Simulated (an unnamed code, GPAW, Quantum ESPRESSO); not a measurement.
# Simulated XPS, UPS and emission spectra of NaScSe2

Wanted: projected DOS of NaScSe2, weighted into photoemission and X-ray emission spectra, at several levels of theory.

Main program and level: unnamed code, Quantum ESPRESSO 7.5 and GPAW 26.7.0; DFT, PBE, plane-wave PAW, default files, scalar-relativistic, in the first sound run; inputs show where later runs differ.

## 1. Starting point

It takes space group R-3m (No. 166, trigonal). Conventional cell: a = 3.919 Å, b = 3.919 Å, c = 20.708 Å, α = 90.00°, β = 90.00°, γ = 120.00°. Nearest to Se lie 3 Sc at 2.72 Å and 3 Na at 2.98 Å. Nearest to Sc lie 6 Se at 2.72 Å. Na has 6 Se at 2.98 Å nearest. Farther neighbours and most contacts between anions are not listed.

## 2. Self-consistent run, DOS and bands

First the ground state, then the DOS by atom and shell, which the cross sections turn into spectra. The DOS is taken on a denser mesh than the density.

Input file input.yaml:

```yaml
crystal:
  lattice:
    - [1.9595499654, 1.1313467, 6.90267]
    - [-1.9595499654, 1.1313467, 6.90267]
    - [0.0, -2.2626934, 6.90267]
  atoms:
    - { symbol: Se, position: [0.76042, 0.76042, 0.76042] }
    - { symbol: Se, position: [0.23958, 0.23958, 0.23958] }
    - { symbol: Sc, position: [0.5, 0.5, 0.5] }
    - { symbol: Na, position: [0.0, 0.0, 0.0] }
kpoints:
  mp_grid: { grid: [8, 8, 8] }
  band_path:
    path:
      - [[0.0, 0.0, 0.0], [0.5, 0.5, 0.5], [0.815425, 0.184575, 0.5]]
      - [[0.5, -0.184575, 0.184575], [0.5, 0.0, 0.0], [0.0, 0.0, 0.0], [0.342288, -0.342288, 0.0]]
      - [[0.657712, 0.0, 0.342288], [0.5, 0.0, 0.5], [0.0, 0.0, 0.0]]
    npoints: 12
scf:
  occupations: { method: fermi_dirac, width: 0.02 }
  n_extra_bands: 12
hamiltonian:
  xc: pbe
  pseudopotentials: { kind: paw }
output:
  forces: true
  stress: true
  dos:
    projected: true
    de: 0.05
    e_range: [-28, 12]
    nscf_kmesh: { grid: [14, 14, 14] }
  fatbands: true
```

Launch:

```console
> dft run input.yaml --threads 2 --pin off --max-ram 6144MiB --backend cpu --events-out ev --progress --plain --runs-dir out
```

The runs that follow: with spin–orbit coupling; with LDA; A coarser DOS mesh; quantum ESPRESSO: self-consistent run; quantum ESPRESSO: denser mesh; projected DOS and spectra; quantum ESPRESSO: bands; GPAW, plane waves; GPAW with atomic orbitals; other settings: basis.xc_grid = 1 and accuracy = "medium"; the programs side by side. Settings of the main run: cutoff 420 eV, 8×8×8 k-mesh, Fermi-Dirac occupations, smearing width 0.02 eV, photon energies (21.2, 100, 1486.7, 5950) eV, gaussian fwhm 0.1 eV, lorentzian fwhm at zero 0.1 eV, lorentzian slope 0.05 eV per eV, sample temperature 300 K, light linear, emission gaussian fwhm 0.8 eV, DOS k mesh 14×14×14, DOS method tetrahedron, paw.

What does the calculation give for the results at each level?

NaScSe2 is an insulator or semiconductor at the base level (gap 1.27 eV), and its valence spectrum changes with photon energy as the shells' cross sections do. At 21.2 eV the valence spectrum has its highest listed peaks within 10.2 eV at 1.7 eV (Se 4p) and 3.2 eV (Se 4p). At 1486.7 eV the valence spectrum has its highest listed peaks within 13 eV at 1.7 eV (Se 4p), 3.2 eV (Se 4p) and 11.7 eV (Se 4s).

* least gap on the mesh and the path: 1.27 eV
* strongest listed peak within 13 eV of the zero, at 1486.7 eV: 1.7 eV binding, mostly Se 4p
* strongest listed peak within 13 eV of the zero, at 21.2 eV: 1.7 eV binding, mostly Se 4p
* Sc 3d centre of the filled part: -3.04 eV (1.7 states an atom)
* PBE (30 s on 2 threads): gap 1.27 eV, highest Al Kα peak within 13 eV at 1.7 eV (Se 4p)
* spin–orbit (7.7 min on 2 threads): gap 1.13 eV, highest Al Kα peak within 13 eV at 11.8 eV (Se 4s)
* LDA (29 s on 2 threads): gap 1.15 eV, highest Al Kα peak within 13 eV at 1.7 eV (Se 4p)
* coarse-dos (11 s on 2 threads): gap 1.27 eV on a coarse mesh, an upper bound, highest Al Kα peak within 13 eV at 1.7 eV (Se 4p)
* qe: gap 1.26 eV, highest Al Kα peak within 13 eV at 1.7 eV (Se 4p)
* other settings (24 s on 2 threads): gap 1.27 eV, highest Al Kα peak within 13 eV at 1.7 eV (Se 4p)

The shell named is the one with most of the intensity, cross sections included, not always the one with most states there. In the main run, from 1486.7 eV towards hard X-rays the Se 4s share grows by 28 points, as its cross section falls more slowly with photon energy than those of the shells it gains on. With spin-orbit coupling on, the gap on the path moves from 1.27 to 1.13 eV. With LDA, the gap on the path moves from 1.27 to 1.15 eV. With coarser mesh for the DOS, the gap stays within 0.02 eV. The plane-wave programs agree on the gap on the path to 0.01 eV. At 21.2 eV the area is led by Se 4p (90 %), at 5950 eV by Se 4s (62 %), a shell that the model's window at 21.2 eV leaves out. These are Kohn–Sham levels; self-energy shifts and satellites are missing. Each run has its own recipe for the spectra (widths, photon energies, in some runs the light), so peak heights and places can differ between runs for that reason too. Semilocal Kohn–Sham gaps are too small as a rule.

Measured cost of this study's runs, whether or not they are used above (NaScSe2, 4 atoms), on shared hosts:

| program | run | level | k-mesh | cutoff | dense mesh | hardware | wall time |
| --- | --- | --- | --- | --- | --- | --- | --- |
| unnamed code | SCF, bands and DOS | PBE | 8×8×8 | 420 eV | 14×14×14 | 2 threads of Arm Neoverse V1 | 30 s |
| unnamed code | SCF, bands and DOS | PBE, spin-orbit | 8×8×8 | 420 eV | 14×14×14 | 2 threads of Arm Neoverse V1 | 7.7 min |
| unnamed code | SCF, bands and DOS | LDA | 8×8×8 | 420 eV | 14×14×14 | 2 threads of Arm Neoverse V1 | 29 s |
| unnamed code | SCF and DOS | PBE | 8×8×8 | 420 eV | 8×8×8 | 2 threads of Arm Neoverse V1 | 11 s |
| unnamed code | SCF and DOS (altered settings) | PBE | 8×8×8 | 420 eV | 14×14×14 | 2 threads of Arm Neoverse V1 | 24 s |

Each time is that of one step. Some steps read the files of earlier runs, which need not all be listed here.

[Logs are printed without paths, hosts, clocks, repeated set-up lines and the standing remarks that a program may print on its own settings, such as how far it seeks lower states.]

[Hosts, paths, dates, database ids (printed as entryN), source tags and the programs' standing remarks are cut or masked in the printed files.]

[Maps of the electrostatic potential energy from the unnamed code leave out the sawtooth potential of an applied field or a dipole correction, so their vacuum need not be flat; work functions include it.]

[Peak lists hold at most the 14 tallest peaks of each spectrum; further lines can be left out.]
